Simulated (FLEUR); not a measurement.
# E(M) of GaNi3

Wanted: E(M) for GaNi3, with its minima.

Calculated with FLEUR MaX-R8.1; PBE; all-electron FLAPW, Dirac cores, scalar-relativistic bands.

## (1) Starting point

The structure is cubic, space group Pm-3m (No. 221). Conventional cell: a = 3.537 Å, b = 3.537 Å, c = 3.537 Å, α = 90.00°, β = 90.00°, γ = 90.00°. Nearest to Ga lie 12 Ni at 2.50 Å. Ni has 8 Ni at 2.50 Å and 4 Ga at 2.50 Å nearest. Farther neighbours are not listed.

The cell comes from a database of computed structures and need not be the stable phase.

## (2) Unconstrained state

The free run tells which range of moments is worth scanning.

inpgen writes inp.xml from crystal.txt; cutoffs, mixing, functional, smearing and local orbitals are then set in the file. The k list default-1 (kpts.xml, not shown) is a Γ-centred 10×10×10 mesh; where the ranks do not divide the number of points, some are split in two of half the weight.

File inp.xml:

```
<?xml version="1.0" encoding="UTF-8" standalone="no"?>
<fleurInput fleurInputVersion="0.39">
   <comment>
      GaNi3
   </comment>
   <calculationSetup>
      <cutoffs Kmax="3.6" Gmax="10.8" GmaxXC="10.8" numbands="0"/>
      <scfLoop itmax="120" minDistance="0.00002" maxIterBroyd="15" imix="Anderson" alpha="0.05" precondParam="0.0" spinf="2.0" sdNocoIR="T"/>
      <coreElectrons ctail="T" frcor="F" kcrel="0" coretail_lmax="0"/>
      <xcFunctional name="pbe" relativisticCorrections="F"/>
      <magnetism jspins="2"/>
      <soc l_soc="F" theta="0.0" phi="0.0" spav="F"/>
      <expertModes spex="0" secvar="F"/>
      <geometryOptimization l_f="F" forcealpha="1.0" forcemix="BFGS" epsdisp="0.00001" epsforce="0.00001"/>
      <ldaU l_linMix="F" mixParam="0.05" spinf="1.0"/>
   </calculationSetup>
   <cell>
      <bzIntegration valenceElectrons="67.0" mode="hist" fermiSmearingEnergy="0.00183747">
         <kPointListSelection listName="default-1"/>
         <xi:include xmlns:xi="http://www.w3.org/2001/XInclude" href="kpts.xml"> </xi:include>
      </bzIntegration>
      <xi:include xmlns:xi="http://www.w3.org/2001/XInclude" href="sym.xml"> </xi:include>
      <bulkLattice scale="1.0">
         <bravaisMatrix>
            <row-1>    6.6830890491617030     0.0000000000000000     0.0000000000000000</row-1>
            <row-2>    0.0000000000000000     6.6830890491617030     0.0000000000000000</row-2>
            <row-3>    0.0000000000000000     0.0000000000000000     6.6830890491617030</row-3>
         </bravaisMatrix>
      </bulkLattice>
   </cell>
   <atomSpecies>
      <species name="Gallium (Ga)" element="Ga" atomicNumber="31">
         <mtSphere radius="2.3" gridPoints="761" logIncrement="0.016"/>
         <atomicCutoffs lmax="8" lnonsphr="6"/>
         <electronConfig flipSpins="F">
            <coreConfig>(1s1/2) (2s1/2) (2p1/2) (2p3/2) (3s1/2) (3p1/2) (3p3/2)</coreConfig>
            <valenceConfig>(4s1/2) (3d3/2) (3d5/2) (4p1/2) (4p3/2)</valenceConfig>
            <stateOccupation state="(4p1/2)" spinUp="0.166667" spinDown="0.166667"/>
            <stateOccupation state="(4p3/2)" spinUp="0.333333" spinDown="0.333333"/>
         </electronConfig>
         <energyParameters s="4" p="4" d="3" f="4"/>
      </species>
      <species name="Nickel (Ni1.001" element="Ni" atomicNumber="28">
         <mtSphere radius="2.3" gridPoints="761" logIncrement="0.016"/>
         <atomicCutoffs lmax="8" lnonsphr="6"/>
         <electronConfig flipSpins="F">
            <coreConfig>(1s1/2) (2s1/2) (2p1/2) (2p3/2)</coreConfig>
            <valenceConfig>(3s1/2) (3p1/2) (3p3/2) (4s1/2) (3d3/2) (3d5/2)</valenceConfig>
            <stateOccupation state="(3d3/2)" spinUp="1.6" spinDown="1.6"/>
            <stateOccupation state="(3d5/2)" spinUp="2.9005" spinDown="1.8995"/>
         </electronConfig>
         <energyParameters s="4" p="4" d="3" f="4"/>
         <lo type="SCLO" l="0" n="3" eDeriv="0"/>
         <lo type="SCLO" l="1" n="3" eDeriv="0"/>
      </species>
   </atomSpecies>
   <atomGroups>
      <atomGroup species="Gallium (Ga)">
         <relPos label="                   1">.0000000000 .0000000000 .0000000000</relPos>
         <force calculate="T" relaxXYZ="TTT"/>
      </atomGroup>
      <atomGroup species="Nickel (Ni1.001">
         <relPos label="                   2">1.000/2.000 .0000000000 1.000/2.000</relPos>
         <relPos label="                   3">.0000000000 1.000/2.000 1.000/2.000</relPos>
         <relPos label="                   4">1.000/2.000 1.000/2.000 .0000000000</relPos>
         <force calculate="T" relaxXYZ="TTT"/>
      </atomGroup>
   </atomGroups>
   <output dos="F" band="F" slice="F">
      <bandDOS minEnergy="-.5*Htr" maxEnergy="0.5*Htr" sigma="0.015" storeEVData="T"/>
      <plotting iplot="0" polar="F">
         <plot TwoD="T" vec1="  1.0  0.0  0.0" vec2="  0.0  1.0  0.0" vec3="  0.0  0.0  1.0" zero="  0.0  0.0  0.0" file="plot"/>
      </plotting>
      <moessbauerParams electricFieldGradient="F" isomerShift="F" coreHyperfine="F" valenceHyperfine="F"/>
   </output>
</fleurInput>
```

File crystal.txt:

```
GaNi3
&input film=F cartesian=F /
3.53653842330  0.00000000000  0.00000000000
0.00000000000  3.53653842330  0.00000000000
0.00000000000  0.00000000000  3.53653842330
1.8897261246
1.0 1.0 1.0

4
31 0.00000000000  0.00000000000  0.00000000000
28 0.50000000000  0.00000000000  0.50000000000 : 1.001
28 0.00000000000  0.50000000000  0.50000000000 : 1.001
28 0.50000000000  0.50000000000  0.00000000000 : 1.001

&kpt div1=10 div2=10 div3=10 gamma=T /
```

Launch:

```console
$ OMP_NUM_THREADS=1 inpgen -f crystal.txt > inpgen.log  # inp.xml is then edited as shown
$ OMP_NUM_THREADS=1 mpirun -n 4 fleur_MPI > fleur.log
```

What it wrote:

```text
Welcome to FLEUR        (www.flapw.de)
      MaX-Release 8.1          (www.max-centre.eu)

 ========== k-point set info ==========
 Selected k-point list: default-1
 k-point list type: mesh
 10 x 10 x 10
 Number of k points: 56

 ------------Calculation Setup---------------------------
 Number of MPI-tasks      :            4
 Number of PE/node        :            4
 Number of OMP-threads    :            1
 k-points in parallel     :            4
 pe's per k-point         :            1
 No of k-point loops      :           14
 Eigenvalue solver        :       lapack
 Number of basis functions:          275
 Approximate size of matrices (H+S) per k-point:         0.001 GB
 --------------------------------------------------------
 Iteration:     1   Distance:      22.06624361 me/bohr^3
 Iteration:     2   Distance:      20.36502553 me/bohr^3
 Iteration:     3   Distance:      15.83951641 me/bohr^3
 Iteration:     4   Distance:       6.32952437 me/bohr^3
 Iteration:     5   Distance:       5.57351001 me/bohr^3
 Iteration:     6   Distance:       2.05528468 me/bohr^3
 Iteration:     7   Distance:       2.04506381 me/bohr^3
 Iteration:     8   Distance:       1.16796563 me/bohr^3
 Iteration:     9   Distance:       1.08721208 me/bohr^3
 Iteration:    10   Distance:       0.35548638 me/bohr^3
 Iteration:    11   Distance:       0.36577883 me/bohr^3
 Iteration:    12   Distance:       0.15548099 me/bohr^3
 Iteration:    13   Distance:       0.08724211 me/bohr^3
 Iteration:    14   Distance:       0.04872801 me/bohr^3
 Iteration:    15   Distance:       0.03241592 me/bohr^3
 Iteration:    16   Distance:       0.03120572 me/bohr^3
 Iteration:    17   Distance:       0.02543735 me/bohr^3
 Iteration:    18   Distance:       0.00960956 me/bohr^3
 Iteration:    19   Distance:       0.00368870 me/bohr^3
 Iteration:    20   Distance:       0.00217811 me/bohr^3
 Iteration:    21   Distance:       0.00176139 me/bohr^3
 Iteration:    22   Distance:       0.00034469 me/bohr^3
 Iteration:    23   Distance:       0.00043255 me/bohr^3
 Iteration:    24   Distance:       0.00004776 me/bohr^3
 Iteration:    25   Distance:       0.00000943 me/bohr^3

 ********************************************************************
 Run finished successfully
 Stop message:
   all done
 ********************************************************************

--- out.xml (last complete iteration) ---
<iteration numberForCurrentRun="   25" overallNumber="   25">
         <energyParameters units="Htr">
            <atomicEP atomType="1" spin="1" branch="4s" branchLowest="-4.93" branchHighest="1.13" value="0.0742352748"/>
            <atomicEP atomType="1" spin="1" branch="4p" branchLowest="-3.11" branchHighest="1.77" value="0.2592402192"/>
            <atomicEP atomType="1" spin="1" branch="3d" branchLowest="-9.99" branchHighest="-0.15" value="-0.1846011534"/>
            <atomicEP atomType="1" spin="1" branch="4f" branchLowest="-9.99" branchHighest="3.52" value="0.6050285680"/>
            <atomicEP atomType="2" spin="1" branch="4s" branchLowest="-3.44" branchHighest="1.67" value="0.1972935533"/>
            <atomicEP atomType="2" spin="1" branch="4p" branchLowest="-1.98" branchHighest="2.27" value="0.3380146715"/>
            <atomicEP atomType="2" spin="1" branch="3d" branchLowest="-9.99" branchHighest="0.39" value="0.2816904470"/>
            <atomicEP atomType="2" spin="1" branch="4f" branchLowest="-9.99" branchHighest="3.64" value="0.6582746351"/>
            <loAtomicEP atomType="2" spin="1" branch="3s" branchLowest="-35.43" branchHighest="-3.44" value="-3.4410358554"/>
            <loAtomicEP atomType="2" spin="1" branch="3p" branchLowest="-30.38" branchHighest="-1.98" value="-1.9864039074"/>
            <atomicEP atomType="1" spin="2" branch="4s" branchLowest="-4.93" branchHighest="1.13" value="0.0726437552"/>
            <atomicEP atomType="1" spin="2" branch="4p" branchLowest="-3.11" branchHighest="1.77" value="0.2572896801"/>
            <atomicEP atomType="1" spin="2" branch="3d" branchLowest="-9.99" branchHighest="-0.15" value="-0.1847529175"/>
            <atomicEP atomType="1" spin="2" branch="4f" branchLowest="-9.99" branchHighest="3.52" value="0.6028661402"/>
            <atomicEP atomType="2" spin="2" branch="4s" branchLowest="-3.43" branchHighest="1.68" value="0.1945943028"/>
            <atomicEP atomType="2" spin="2" branch="4p" branchLowest="-1.96" branchHighest="2.27" value="0.3343274431"/>
            <atomicEP atomType="2" spin="2" branch="3d" branchLowest="-9.99" branchHighest="0.40" value="0.2903210761"/>
            <atomicEP atomType="2" spin="2" branch="4f" branchLowest="-9.99" branchHighest="3.64" value="0.6539236052"/>
            <loAtomicEP atomType="2" spin="2" branch="3s" branchLowest="-35.42" branchHighest="-3.43" value="-3.4285763162"/>
            <loAtomicEP atomType="2" spin="2" branch="3p" branchLowest="-30.38" branchHighest="-1.96" value="-1.9742830493"/>
         </energyParameters>
         <bandgap value="0.0013931432" units="eV"/>
         <sumValenceSingleParticleEnergies value="-49.5864025358" units="Htr"/>
         <FermiEnergy value="0.3502727215" units="Htr"/>
         <valenceDensity>
            <mtCharges spin="1">
               <mtCharge atomType="1" total="5.8255121" s="0.4131193" p="0.4099667" d="4.9804754" f="0.0168907"/>
               <mtCharge atomType="2" total="8.7523886" s="1.2163081" p="3.2157189" d="4.3037590" f="0.0127768"/>
            </mtCharges>
            <mtCharges spin="2">
               <mtCharge atomType="1" total="5.8416739" s="0.4125453" p="0.4237692" d="4.9826382" f="0.0176073"/>
               <mtCharge atomType="2" total="8.4851556" s="1.2185208" p="3.2228410" d="4.0270209" f="0.0130064"/>
            </mtCharges>
            <spinDependentCharge spin="1" total="33.8713120" interstitial="1.7886341" mtSpheres="32.0826779"/>
            <spinDependentCharge spin="2" total="33.1286880" interstitial="1.8315474" mtSpheres="31.2971405"/>
            <totalCharge value="67.0000000000"/>
         </valenceDensity>
         <coreStates atomType="     1" atomicNumber=" 31" spin="1" kinEnergy="    924.1668073073" eigValSum="   -555.0380100100" lostElectrons=" 0.000646">
            <state n="1" l="0" j="0.5" energy="-375.3220282743" weight="1.0000000000"/>
            <state n="2" l="0" j="0.5" energy="-45.8590718254" weight="1.0000000000"/>
            <state n="2" l="1" j="0.5" energy="-40.5354166129" weight="1.0000000000"/>
            <state n="2" l="1" j="1.5" energy="-39.5191820204" weight="2.0000000000"/>
            <state n="3" l="0" j="0.5" energy="-4.9277144859" weight="1.0000000000"/>
            <state n="3" l="1" j="0.5" energy="-3.2073525542" weight="1.0000000000"/>
            <state n="3" l="1" j="1.5" energy="-3.0740311083" weight="2.0000000000"/>
         </coreStates>
         <coreStates atomType="     1" atomicNumber=" 31" spin="2" kinEnergy="    924.1669987249" eigValSum="   -555.0385564585" lostElectrons=" 0.000647">
            <state n="1" l="0" j="0.5" energy="-375.3220616107" weight="1.0000000000"/>
            <state n="2" l="0" j="0.5" energy="-45.8591101101" weight="1.0000000000"/>
            <state n="2" l="1" j="0.5" energy="-40.5354650706" weight="1.0000000000"/>
            <state n="2" l="1" j="1.5" energy="-39.5192302887" weight="2.0000000000"/>
            <state n="3" l="0" j="0.5" energy="-4.9277942775" weight="1.0000000000"/>
            <state n="3" l="1" j="0.5" energy="-3.2074363009" weight="1.0000000000"/>
            <state n="3" l="1" j="1.5" energy="-3.0741142556" weight="2.0000000000"/>
         </coreStates>
         <coreStates atomType="     2" atomicNumber=" 28" spin="1" kinEnergy="    677.2237251147" eigValSum="   -427.6828887659" lostElectrons=" 0.000000">
            <state n="1" l="0" j="0.5" energy="-301.0828363873" weight="1.0000000000"/>
            <state n="2" l="0" j="0.5" energy="-35.4276787225" weight="1.0000000000"/>
            <state n="2" l="1" j="0.5" energy="-30.8191340727" weight="1.0000000000"/>
            <state n="2" l="1" j="1.5" energy="-30.1766197917" weight="2.0000000000"/>
         </coreStates>
         <coreStates atomType="     2" atomicNumber=" 28" spin="2" kinEnergy="    677.2849453085" eigValSum="   -427.6626584103" lostElectrons=" 0.000000">
            <state n="1" l="0" j="0.5" energy="-301.0828788537" weight="1.0000000000"/>
            <state n="2" l="0" j="0.5" energy="-35.4214420125" weight="1.0000000000"/>
            <state n="2" l="1" j="0.5" energy="-30.8145585016" weight="1.0000000000"/>
            <state n="2" l="1" j="1.5" energy="-30.1718895212" weight="2.0000000000"/>
         </coreStates>
         <allElectronCharges>
            <spinDependentCharge spin="1" total="57.8713120" interstitial="1.7892176" mtSpheres="56.0820944"/>
            <spinDependentCharge spin="2" total="57.1286880" interstitial="1.8321317" mtSpheres="55.2965562"/>
            <totalCharge value="114.9999999871"/>
         </allElectronCharges>
         <magneticMomentsInMTSpheres units="muBohr">
            <globalMagMoment atomType="1" vec="0.00000   0.00000  -0.01616"/>
            <localMagMoment atomType="1" vec="0.00000   0.00000  -0.01616"/>
            <globalMagMoment atomType="2" vec="0.00000   0.00000   0.26723"/>
            <localMagMoment atomType="2" vec="0.00000   0.00000   0.26723"/>
         </magneticMomentsInMTSpheres>
         <moessbauerParams unitsHFF="kG" unitsIS="e/bohr^3" unitsEFG="Htr/bohr^2">
         </moessbauerParams>
         <totalEnergy value="    -6506.6491435012" units="Htr">
            <sumOfEigenvalues value="    -3725.6996105330">
               <coreElectrons value="-3676.1132079971"/>
               <valenceElectrons value="-49.5864025358"/>
            </sumOfEigenvalues>
            <densityCoulombPotentialIntegral value="-9997.3163820642"/>
            <densityEffectivePotentialIntegral value="-10343.7984521675"/>
            <chargeDenXCDenIntegral value="-266.6314042208"/>
            <FockExchangeEnergyValence value="0.0000000000"/>
            <FockExchangeEnergyCore value="0.0000000000"/>
            <atomTypeDependentContributions atomType="1">
               <electronNucleiInteractionDifferentMTs value="2339.8561963959"/>
               <MadelungTerm value="-13.4008068217"/>
            </atomTypeDependentContributions>
            <atomTypeDependentContributions atomType="2">
               <electronNucleiInteractionDifferentMTs value="5478.1237397715"/>
               <MadelungTerm value="-28.0776468936"/>
            </atomTypeDependentContributions>
            <tkbTimesEntropy value="0.0011005889"/>
            <freeEnergy value="-6506.6502440901"/>
            <extrapolationTo0K value="-6506.6496937956"/>
         </totalEnergy>
         <densityConvergence units="me/bohr^3">
            <chargeDensity spin="1" distance="0.0000076356"/>
            <chargeDensity spin="2" distance="0.0000039047"/>
            <overallChargeDensity distance="0.0000076237"/>
            <spinDensity distance="0.0000094328"/>
         </densityConvergence>
      </iteration>
```

Elapsed: 31 s, on 4 MPI ranks of Intel Xeon Platinum 8488C (Sapphire Rapids), shared host; peak memory 0.25 GiB.

Spin moment in the muffin-tin sphere by atom:

```
atom  spin moment in the muffin-tin sphere (μB)
 Ga1                                     -0.016
 Ni2                                      0.267
 Ni3                                      0.267
 Ni4                                      0.267
```

Read from the output:

| Property | Result |
| --- | --- |
| free energy | -177054.9730 eV |
| program's band gap on this mesh (in a metal only a level spacing) | 0.001393 eV |
| magnetization | 0.7426 μB |
| final state | ferromagnetic |

After 25 cycles the largest moment stands at 0.267 μB.

## (3) No spin polarisation

inp.xml: that of step 2 with these lines changed.

```diff
@@ -10,3 +10,3 @@
       <xcFunctional name="pbe" relativisticCorrections="F"/>
-      <magnetism jspins="2"/>
+      <magnetism jspins="1"/>
       <soc l_soc="F" theta="0.0" phi="0.0" spav="F"/>
@@ -42,3 +42,3 @@
       </species>
-      <species name="Nickel (Ni1.001" element="Ni" atomicNumber="28">
+      <species name="Nickel (Ni)" element="Ni" atomicNumber="28">
          <mtSphere radius="2.3" gridPoints="761" logIncrement="0.016"/>
@@ -48,4 +48,4 @@
             <valenceConfig>(3s1/2) (3p1/2) (3p3/2) (4s1/2) (3d3/2) (3d5/2)</valenceConfig>
-            <stateOccupation state="(3d3/2)" spinUp="1.6" spinDown="1.6"/>
-            <stateOccupation state="(3d5/2)" spinUp="2.9005" spinDown="1.8995"/>
+            <stateOccupation state="(3d3/2)" spinUp="1.600000" spinDown="1.600000"/>
+            <stateOccupation state="(3d5/2)" spinUp="2.400000" spinDown="2.400000"/>
          </electronConfig>
@@ -61,3 +61,3 @@
       </atomGroup>
-      <atomGroup species="Nickel (Ni1.001">
+      <atomGroup species="Nickel (Ni)">
          <relPos label="                   2">1.000/2.000 .0000000000 1.000/2.000</relPos>
```

File crystal.txt:

```
GaNi3
&input film=F cartesian=F /
3.53653842330  0.00000000000  0.00000000000
0.00000000000  3.53653842330  0.00000000000
0.00000000000  0.00000000000  3.53653842330
1.8897261246
1.0 1.0 1.0

4
31 0.00000000000  0.00000000000  0.00000000000
28 0.50000000000  0.00000000000  0.50000000000
28 0.00000000000  0.50000000000  0.50000000000
28 0.50000000000  0.50000000000  0.00000000000

&kpt div1=10 div2=10 div3=10 gamma=T /
```

What it wrote:

```text
[banner, memory and clock lines left out]
Welcome to FLEUR        (www.flapw.de)
      MaX-Release 8.1          (www.max-centre.eu)

 ========== k-point set info ==========
 Selected k-point list: default-1
 k-point list type: mesh
 10 x 10 x 10
 Number of k points: 56

 [... set-up left out ...]
 Iteration:     1   Distance:      17.65289937 me/bohr^3
 Iteration:     2   Distance:      13.12979600 me/bohr^3
 Iteration:     3   Distance:       9.38741174 me/bohr^3
 Iteration:     4   Distance:       4.68909042 me/bohr^3
 Iteration:     5   Distance:       4.27731808 me/bohr^3
 Iteration:     6   Distance:       1.38744868 me/bohr^3
 Iteration:     7   Distance:       0.98547925 me/bohr^3
 Iteration:     8   Distance:       0.13175190 me/bohr^3
[... lines left out ...]
 Iteration:    13   Distance:       0.00091935 me/bohr^3
 Iteration:    14   Distance:       0.00103433 me/bohr^3
 Iteration:    15   Distance:       0.00004125 me/bohr^3
 Iteration:    16   Distance:       0.00003566 me/bohr^3
 Iteration:    17   Distance:       0.00002501 me/bohr^3
 Iteration:    18   Distance:       0.00000759 me/bohr^3

 ********************************************************************
 Run finished successfully
 Stop message:
   all done
 ********************************************************************

--- out.xml (last complete iteration) ---
<iteration numberForCurrentRun="   18" overallNumber="   18">
         [... left out ...]
         <bandgap value="0.0089365854" units="eV"/>
         <sumValenceSingleParticleEnergies value="-49.5736597775" units="Htr"/>
         <FermiEnergy value="0.3487899449" units="Htr"/>
         [... left out ...]
         <totalEnergy value="    -6506.6481374557" units="Htr">
            <sumOfEigenvalues value="    -3725.6859716948">
               <coreElectrons value="-3676.1123119173"/>
               <valenceElectrons value="-49.5736597775"/>
            </sumOfEigenvalues>
         [... left out ...]
            <freeEnergy value="-6506.6498000830"/>
            <extrapolationTo0K value="-6506.6489687693"/>
         </totalEnergy>
         <densityConvergence units="me/bohr^3">
            <chargeDensity spin="1" distance="0.0000075865"/>
         </densityConvergence>
      </iteration>
```

The job ended after 13 s (4 MPI ranks; peak memory 0.22 GiB; 52 s of CPU time).

Numbers from this step:

```
free energy                                                       : -177054.9609 eV
program's band gap on this mesh (in a metal only a level spacing) : 0.008937 eV
final state                                                       : non-magnetic (no spin polarisation)
```

Its energy lies +12.1 meV a cell from the free run's.

(Continued in part 2 of 2.)

[Logs and program files are shortened in this print: banners, set-up blocks, solver, clock and traceback lines can be left out without a mark of their own.]

[Logs are printed without paths, hosts, clocks, repeated set-up lines and the standing remarks that a program may print on its own settings, such as how far it seeks lower states.]

[Hosts, paths, dates, database ids (printed as entryN), source tags and the programs' standing remarks are cut or masked in the printed files.]

[Where a cell is said to come from a database of computed structures, the database is the Materials Project.]
